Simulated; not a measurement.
# Bands by layer and vacuum level of the (001) face of SnSb (slab Sn6Sb5), part 3 of 3

Aim: the bands that angle-resolved photoemission would see on the (001) face of SnSb (slab Sn6Sb5), and the vacuum level.

DFT, PBEsol, plane-wave PAW, default files, scalar-relativistic (the session's first sound run).

So far. Step 2 (The crystal that the slab is cut from): The run ends at a pressure of -1.15 GPa. Step 4 (Layer-resolved bands, DOS and potential): The largest force component on a free atom is 0.003 eV/Å, so the atoms are at rest for these settings too. At the Fermi level the DOS is 6.54 states/eV a cell, and on the broadened curves Sb 5p holds 43 % of the total there.

### Step 5. With spin–orbit coupling

This step: DFT, PBEsol, plane-wave PAW, default files, with spin-orbit coupling.

Spin–orbit coupling splits and shifts levels of heavy atoms, so the bands are solved again with spinors.

input.yaml

```yaml
crystal:
  lattice:
    - [4.3068293638, 0.0, 0.0]
    - [-2.1534146819, 3.7298236388, 0.0]
    - [0.0, 0.0, 31.868736974]
  atoms:
    - { symbol: Sn, position: [0.0, 0.0, 0.7774260794] }
    - { symbol: Sb, position: [0.3333333333, 0.6666666667, 0.7279115444] }
    - { symbol: Sn, position: [0.6666666667, 0.3333333333, 0.6656579271] }
    - { symbol: Sb, position: [0.0, 0.0, 0.612139599] }
    - { symbol: Sn, position: [0.3333333333, 0.6666666667, 0.5560698] }
    - { symbol: Sb, position: [0.6666666667, 0.3333333333, 0.5] }
    - { symbol: Sn, position: [0.0, 0.0, 0.4439302] }
    - { symbol: Sb, position: [0.3333333333, 0.6666666667, 0.387860401] }
    - { symbol: Sn, position: [0.6666666667, 0.3333333333, 0.3343420729] }
    - { symbol: Sb, position: [0.0, 0.0, 0.2720884556] }
    - { symbol: Sn, position: [0.3333333333, 0.6666666667, 0.2225739206] }
kpoints:
  mp_grid: { grid: [12, 12, 1] }
  band_path:
    path:
      - [0.3333333333333, 0.3333333333333, 0.0]
      - [0.0, 0.0, 0.0]
      - [0.5, 0.0, 0.0]
      - [0.3333333333333, 0.3333333333333, 0.0]
    npoints: 20
scf:
  occupations: { method: fermi_dirac, width: 0.05 }
  n_extra_bands: 36
hamiltonian:
  xc: pbesol
  pseudopotentials: { kind: paw_fr }
output:
  forces: true
  write_potential: true
  volumetric_format: []
  fatbands: true
magnetization:
  noncollinear: true
  spin_orbit: true
```

Run with:

```
$ dft run input.yaml --threads 4 --pin off --max-ram 14336MiB --backend cpu --events-out ev --progress --plain --runs-dir out
```

Numbers of over 12 decimals in the logs are rounded to 6 here.

What it wrote:

```text
[...]
non-collinear run that drives no moment, with spin-orbit: no starting moment large enough to seed its density (crystal.atoms[].spin), no starting occupations that ask for one, no magnetisation constraint and no magnetic field, so the semilocal B_xc is pinned to zero
Crystal: 11 atoms, lattice volume = 511.930 Å³
Basis set: ecut = 420 eV, 9977 PW (Γ), exchange–correlation on 60×60×432 points (8 copies of the dense FFT grid, shifted against one another)
Bands: 195, of which v1, the nominal top of the filled ones, is band 159 counted from 1 (158 counted from 0)
Symmetry: 12 space group operations + 12 with time reversal
[...]
k-points: 19 of 144
Projection manifold: j_resolved (fully-relativistic pseudo-atomic orbitals)
[...]
SCF iter   1: F=—  HF=-67763.046701 eV  |F-HF|=—  |Δ(HF+E_count)|=         —  Δρ=1.20e-2  dr2=2.09e0  dr2_m=0.00e0 (ungated)  ethr=1.31e-3  |M|=0.00e0 ∫|m|=0.00e0 μB  |m|>n=0.0e0 m-floor=0.0e0 τ_xc=0.0e0  β_m=1.00  ⟨swp⟩=5.8  Hψ=22569  notcnv=0  defer=3
[...]
spin=Noncollinear: LDOS preconditioning applied to the charge; magnetization (m_x, m_y, m_z) channels mix plain (no charge-response kernel on spin).
SCF iter   2: F=—  HF=-67762.779581 eV  |F-HF|=—  |Δ(HF+E_count)|=   2.67e-1  Δρ=5.18e-3  dr2=1.88e-1  dr2_m=0.00e0 (ungated)  ethr=1.31e-3  |M|=0.00e0 ∫|m|=0.00e0 μB  |m|>n=0.0e0 m-floor=0.0e0 τ_xc=0.0e0  β_m=0.98  ⟨swp⟩=4.6  Hψ=8349  notcnv=0  defer=283
[...]
SCF iter   9: F=-67762.737758 eV  HF=-67762.737758 eV  |F-HF|=5.24e-10  |Δ(HF+E_count)|=   3.75e-8  Δρ=9.22e-7  dr2=9.11e-9  dr2_m=0.00e0 (ungated)  ethr=6.29e-11  |M|=0.00e0 ∫|m|=0.00e0 μB  |m|>n=0.0e0 m-floor=0.0e0 τ_xc=0.0e0  ⟨swp⟩=11.0  Hψ=23531  notcnv=0
SCF 1 converged in 9 iterations: F = -67762.737758 eV  dr2 = 9.11e-9
[...]
SCF converged after 9 iterations
Magnetization: |M| = 0.0000 μB,  M = (+0.0000, +0.0000, +0.0000) μB
Absolute magnetization: 0.0000 μB (∫|m|)
  site 0: m = (+0.0000, +0.0000, +0.0000) μB, |m| = 0.0000 μB  (R = 1.21 Å)
  site 1: m = (+0.0000, +0.0000, +0.0000) μB, |m| = 0.0000 μB  (R = 1.21 Å)
  site 2: m = (+0.0000, +0.0000, +0.0000) μB, |m| = 0.0000 μB  (R = 1.24 Å)
  site 3: m = (+0.0000, +0.0000, +0.0000) μB, |m| = 0.0000 μB  (R = 1.24 Å)
  site 4: m = (+0.0000, +0.0000, +0.0000) μB, |m| = 0.0000 μB  (R = 1.26 Å)
  site 5: m = (+0.0000, +0.0000, +0.0000) μB, |m| = 0.0000 μB  (R = 1.26 Å)
  site 6: m = (+0.0000, +0.0000, +0.0000) μB, |m| = 0.0000 μB  (R = 1.26 Å)
  site 7: m = (+0.0000, +0.0000, +0.0000) μB, |m| = 0.0000 μB  (R = 1.24 Å)
  site 8: m = (+0.0000, +0.0000, +0.0000) μB, |m| = 0.0000 μB  (R = 1.24 Å)
  site 9: m = (+0.0000, +0.0000, +0.0000) μB, |m| = 0.0000 μB  (R = 1.21 Å)
  site 10: m = (+0.0000, +0.0000, +0.0000) μB, |m| = 0.0000 μB  (R = 1.21 Å)
Free energy (F): -67762.737758 eV
[...]
Internal energy: -67762.681319 eV  (E = F + TS)
E sigma→0 (E₀):  -67762.709539 eV
Entropy (-TS):   -0.056439 eV (-5.131 meV/atom)
Fermi energy:    4.393438 eV
[...]
--- Forces (eV/Å), atoms counted from 1 ---
  atom   1  Sn     0.00000000    -0.00000000     0.00629564
  atom   2  Sb     0.00000000    -0.00000000    -0.00225230
  atom   3  Sn     0.00000000     0.00000000    -0.00476225
  atom   4  Sb     0.00000000    -0.00000000     0.03343757
  atom   5  Sn     0.00000000     0.00000000    -0.11209149
  atom   6  Sb     0.00000000     0.00000000     0.00000000
  atom   7  Sn     0.00000000    -0.00000000     0.11209149
  atom   8  Sb    -0.00000000     0.00000000    -0.03343757
  atom   9  Sn    -0.00000000    -0.00000000     0.00476225
  atom  10  Sb    -0.00000000     0.00000000     0.00225230
  atom  11  Sn     0.00000000     0.00000000    -0.00629564
  max |Σ_I F_I| component: 1.04e-17 eV/Å
--- Band table (eV; the first three rows and the last of 19) ---
  k-point 0: bands = [... 155 lower, 4.5366, 5.0271, 5.0271, 5.2569, 5.2569, 5.3976, 5.3976, 5.4804, ... 32 higher]
  k-point 1: bands = [... 155 lower, 4.6371, 4.9319, 4.9319, 5.1221, 5.1221, 5.4941, 5.4941, 5.6443, ... 32 higher]
  k-point 2: bands = [... 155 lower, 4.2262, 4.3083, 4.3083, 4.8233, 4.8233, 5.3687, 5.3687, 5.7514, ... 32 higher]
  k-point 18: bands = [... 155 lower, 3.1220, 3.6491, 3.6491, 4.1497, 4.1497, 4.1560, 4.1560, 5.4235, ... 32 higher]
```

Elapsed: 24 min, on 4 threads of Arm Neoverse V2, shared host; peak memory 8.2 GiB; 1.6 h of CPU time.

Numbers from this step:

```
free energy             : -67762.7378 eV
energy at zero smearing : -67762.7095 eV
smearing term TS        : 0.05644 eV
Fermi energy            : 4.393 eV
```

The electronic bands at the labelled points (eV, zero at the Fermi level; # counts the bands kept):

```tsv
point	#25	#26	#29	#30	#31	#32	#33	#34
K	-1.45	-1.45	-0.74	-0.74	-0.24	-0.24	-0.24	-0.24
halfway	-0.76	-0.76	-0.17	-0.17	0.08	0.08	0.48	0.48
Γ	0.05	0.05	0.63	0.63	0.86	0.86	1.00	1.00
halfway	-0.67	-0.67	-0.25	-0.25	-0.13	-0.13	0.49	0.49
M	-1.41	-1.41	-0.77	-0.77	-0.50	-0.50	0.32	0.32
halfway	-1.34	-1.34	-0.71	-0.71	-0.17	-0.17	-0.06	-0.06
K	-1.45	-1.45	-0.74	-0.74	-0.24	-0.24	-0.24	-0.24
```

Side by side:

```tsv
quantity	this run	base run	difference
work function, upper face (eV)	4.4586	4.4587	-1.0e-4
work function, lower face (eV)	4.4586	4.4587	-1.0e-4
```

Of the bands kept, 10 cross the Fermi level on this path (spinor bands, one electron each).

### Step 6. Other settings: kpoints.mp_grid.shift = [0.5, 0.5, 0.0]

This step: DFT, PBEsol, plane-wave PAW, default files, scalar-relativistic; changed: kpoints.mp_grid.shift = [0.5, 0.5, 0.0].

Some settings are changed to see whether the read-outs move.

input.yaml, as its differences from that of step 5:

```diff
@@ -18,16 +18,9 @@
 kpoints:
-  mp_grid: { grid: [12, 12, 1] }
-  band_path:
-    path:
-      - [0.3333333333333, 0.3333333333333, 0.0]
-      - [0.0, 0.0, 0.0]
-      - [0.5, 0.0, 0.0]
-      - [0.3333333333333, 0.3333333333333, 0.0]
-    npoints: 20
+  mp_grid: { grid: [12, 12, 1], shift: [0.5, 0.5, 0.0] }
 scf:
   occupations: { method: fermi_dirac, width: 0.05 }
-  n_extra_bands: 36
+  n_extra_bands: 18
 hamiltonian:
   xc: pbesol
-  pseudopotentials: { kind: paw_fr }
+  pseudopotentials: { kind: paw }
 output:
@@ -36,5 +29,6 @@
   volumetric_format: []
-  fatbands: true
-magnetization:
-  noncollinear: true
-  spin_orbit: true
+  dos:
+    projected: true
+    de: 0.05
+    e_range: [-30, 12]
+    method: { smearing: { sigma: 0.15, scheme: gaussian } }
```

What it wrote:

```text
Warning: crystal.symmetry: narrowed to the stabiliser of the k-point mesh — unitary ops 12 → 4; excluded 8 operations that carry a point of the 12×12×1 mesh (shift [0.5, 0.5, 0]) off the mesh (the run samples exactly the mesh kpoints.mp_grid names, as under crystal.symmetry.detect: false, and its converged state has the mesh's symmetry, not the crystal's; ε∞, the Born charges and the force constants of a linear response (`dielectric:` by the response, `phonons.method: dfpt`) are averaged over those of the crystal's operations that the state keeps within a tolerance, where `mesh_tensors`, `unaveraged_element` or `gamma_mean_max_change_ev_ang2` stands beside them; [rest of the remark cut]
[...]
Crystal: 11 atoms, lattice volume = 511.930 Å³
Basis set: ecut = 420 eV, 9977 PW (Γ), exchange–correlation on 60×60×432 points (8 copies of the dense FFT grid, shifted against one another)
Bands: 98, of which v1, the nominal top of the filled ones, is band 80 counted from 1 (79 counted from 0)
Symmetry: 4 space group operations
k-points: 42 of 144
[...]
SCF iter   1: F=—  HF=-67738.409687 eV  |F-HF|=—  |Δ(HF+E_count)|=         —  Δρ=2.32e-3  dr2=5.97e-1  ethr=1.77e-3  ⟨swp⟩=6.9  Hψ=16539  notcnv=0  defer=183
[...]
SCF iter   7: F=-67738.370242 eV  HF=-67738.370242 eV  |F-HF|=1.02e-8  |Δ(HF+E_count)|=   1.84e-7  Δρ=2.04e-6  dr2=3.06e-8  ethr=6.29e-11  ⟨swp⟩=21.3  Hψ=38017  notcnv=0
SCF 1 converged in 7 iterations: F = -67738.370242 eV  dr2 = 3.06e-8
[...]
SCF converged after 7 iterations
Free energy (F): -67738.370242 eV
[...]
Internal energy: -67738.323780 eV  (E = F + TS)
E sigma→0 (E₀):  -67738.347011 eV
Entropy (-TS):   -0.046462 eV (-4.224 meV/atom)
Fermi energy:    4.394035 eV
[...]
--- Forces (eV/Å), atoms counted from 1 ---
  atom   1  Sn    -0.00269924     0.00155840     0.00034645
  atom   2  Sb     0.00627771    -0.00362444    -0.00659373
  atom   3  Sn     0.00588913    -0.00340009    -0.04391354
  atom   4  Sb    -0.01332915     0.00769559     0.06867306
  atom   5  Sn     0.00909268    -0.00524966    -0.13761747
  atom   6  Sb     0.00000000     0.00000000     0.00000000
  atom   7  Sn    -0.00909268     0.00524966     0.13761747
  atom   8  Sb     0.01332915    -0.00769559    -0.06867306
  atom   9  Sn    -0.00588913     0.00340009     0.04391354
  atom  10  Sb    -0.00627771     0.00362444     0.00659373
  atom  11  Sn     0.00269924    -0.00155840    -0.00034645
  max |Σ_I F_I| component: 9.00e-18 eV/Å
--- Band table (eV; the first three rows and the last of 42) ---
  k-point 0: bands = [... 76 lower, 4.0855, 4.7965, 5.0395, 5.1841, 5.3434, 5.6931, 5.8035, 5.9578, ... 14 higher]
  k-point 1: bands = [... 76 lower, 4.0608, 4.2104, 4.6120, 5.0730, 5.2384, 5.7336, 6.0460, 6.1527, ... 14 higher]
  k-point 2: bands = [... 76 lower, 3.8110, 3.9530, 4.1855, 4.4983, 5.0109, 5.6291, 6.0247, 6.1297, ... 14 higher]
  k-point 41: bands = [... 76 lower, 3.0650, 3.2321, 3.6568, 3.9294, 4.6703, 5.2866, 5.3475, 5.5065, ... 14 higher]
```

The job ended after 38 s (4 threads; peak memory 2.3 GiB; 2.5 min of CPU time).

Numbers from this step:

* free energy: -67738.3702 eV
* energy at zero smearing: -67738.3470 eV
* smearing term TS: 0.04646 eV
* Fermi energy: 4.394 eV
* symmetry operations: 4
* DOS at the Fermi level: 5.729 states/eV/cell
* work function, upper face: 4.460 eV
* work function, lower face: 4.460 eV

The DOS has structure finer than the step of the table below, so its rows give means over 1 eV, whole bins alone (the curve runs from -30.0 to 3.92 eV). Peaks (eV: height): total -28.6: 164, -21.3: 157; Sb 5p -2.3: 4.23, -1.3: 4.17, -0.7: 4.00, 3.8: 2.68; Sn 5p -2.3: 3.34, -1.3: 3.23, 1.3: 5.74, 3.8: 3.83; Sn 5s -9.9: 0.787, -6.9: 3.81, -6.1: 2.85, 0.1: 0.753; Sb 5s -9.1: 5.07, -6.1: 0.972, 1.4: 0.733.

DOS against E, zero at the Fermi level; means over each step; values in states/eV/cell:

```tsv
E (eV)	total	Sb 5p	Sn 5p	Sn 5s	Sb 5s	Sn 4d	Sb 4d
-29	33.9	5.3e-4	0.0217	0.00611	6.6e-5	0.00468	33.9
-28	16.1	2.3e-4	0.00951	0.00257	2.4e-5	0.00211	16.0
-27	0	0	0	0	0	0	0
-26	0	0	0	0	0	0	0
-25	0	0	0	0	0	0	0
-24	0	0	0	0	0	0	0
-23	0	0	0	0	0	0	0
-22	2.98	0.00387	2.9e-4	2.0e-5	0.00163	2.98	3.6e-4
-21	57.0	0.0563	0.00471	2.6e-4	0.0203	56.9	0.00650
-20	0	0	0	0	0	0	0
-19	0	0	0	0	0	0	0
-18	0	0	0	0	0	0	0
-17	0	0	0	0	0	0	0
-16	0	0	0	0	0	0	0
-15	0	0	0	0	0	0	0
-14	0	0	0	0	0	0	0
-13	0	0	0	0	0	0	0
-12	0.0977	0.00249	0.00607	0.0382	0.0508	0	0
-11	1.74	0.105	0.265	0.519	0.851	5.3e-4	0
-10	3.94	0.226	0.816	0.738	2.14	0.00493	5.6e-4
-9	4.22	0.0835	0.780	0.385	2.95	0.0129	9.1e-4
-8	1.04	0.364	0.0220	0.623	0.0255	8.5e-4	3.0e-4
-7	5.25	1.36	0.209	3.25	0.413	0.00398	0.00348
-6	3.83	0.769	0.241	2.09	0.714	0.00360	0.00216
-5	1.78	0.468	0.307	0.642	0.357	0.00147	4.6e-4
-4	3.36	1.46	1.34	0.366	0.168	0.00317	0.00137
-3	5.63	2.80	2.34	0.293	0.137	0.00719	0.00257
-2	7.30	3.70	2.92	0.418	0.175	0.0103	0.00344
-1	7.47	3.74	2.85	0.571	0.188	0.0114	0.00350
0	5.52	2.43	2.17	0.652	0.149	0.00761	0.00315
1	4.92	0.585	3.58	0.189	0.390	0.00202	0.00599
2	6.25	1.36	3.86	0.226	0.501	0.00468	0.00509
3	6.55	1.84	2.96	0.313	0.284	0.00468	0.00300
```

Side by side:

```tsv
quantity	this run	base run	difference
work function, upper face (eV)	4.4603	4.4587	0.00160
work function, lower face (eV)	4.4603	4.4587	0.00160
DOS at the Fermi level (states/eV/cell)	5.7287	6.542	-0.813
```

The work function move by 0.00 eV at most against the base run, so this change doesn't matter for them.

### Step 7. What came out

```json
{
  "work function": "4.46 eV",
  "states held at the top": "-0.30 eV at Γ (37 % on each face)"
}
```

The Fermi level of the (001) face of SnSb (slab Sn6Sb5) lies 4.46 eV below the vacuum. 1 level of weight over 0.3 between −3.0 and 3.0 eV at the labelled points keeps to the outer layers (over 36 % in the top region, under 6 % in the middle), as surface states do; it lies at -0.30 eV (Γ). At 21.2 eV the valence spectrum has its highest listed peaks within 10.8 eV at 1.2 eV (Sb 5p) and 1.9 eV (Sb 5p). At 1486.7 eV the valence spectrum has its highest listed peaks within 13 eV at 1.2 eV (Sb 5p), 1.9 eV (Sb 5p), 6.8 eV (Sn 5s) and 9.3 eV (Sb 5s), and the deeper Sn 4d line at 21.2 eV is higher still (without the spin–orbit splitting that a measurement shows). The shell named is the one with most of the intensity, cross sections included, not always the one with most states there. In the main run, from 1486.7 eV towards hard X-rays the Sn 5s share grows by 13 points, as its cross section falls more slowly with photon energy than those of the shells it gains on. With spin-orbit coupling on, the work function stays within 0.02 eV. Semilocal functionals put filled localised shells such as Sn 4d too near the top of the filled states. Small or evenly spaced maxima in the DOS and spectra can be ripples of the k-mesh or the slab's few quantum-well levels.

[Logs are printed without paths, hosts, clocks, repeated set-up lines and the standing remarks that a program may print on its own settings, such as how far it seeks lower states.]

[Hosts, paths, dates, database ids (printed as entryN), source tags and the programs' standing remarks are cut or masked in the printed files.]

[Maps of the electrostatic potential energy from the program leave out the sawtooth potential of an applied field or a dipole correction, so their vacuum need not be flat; work functions include it.]
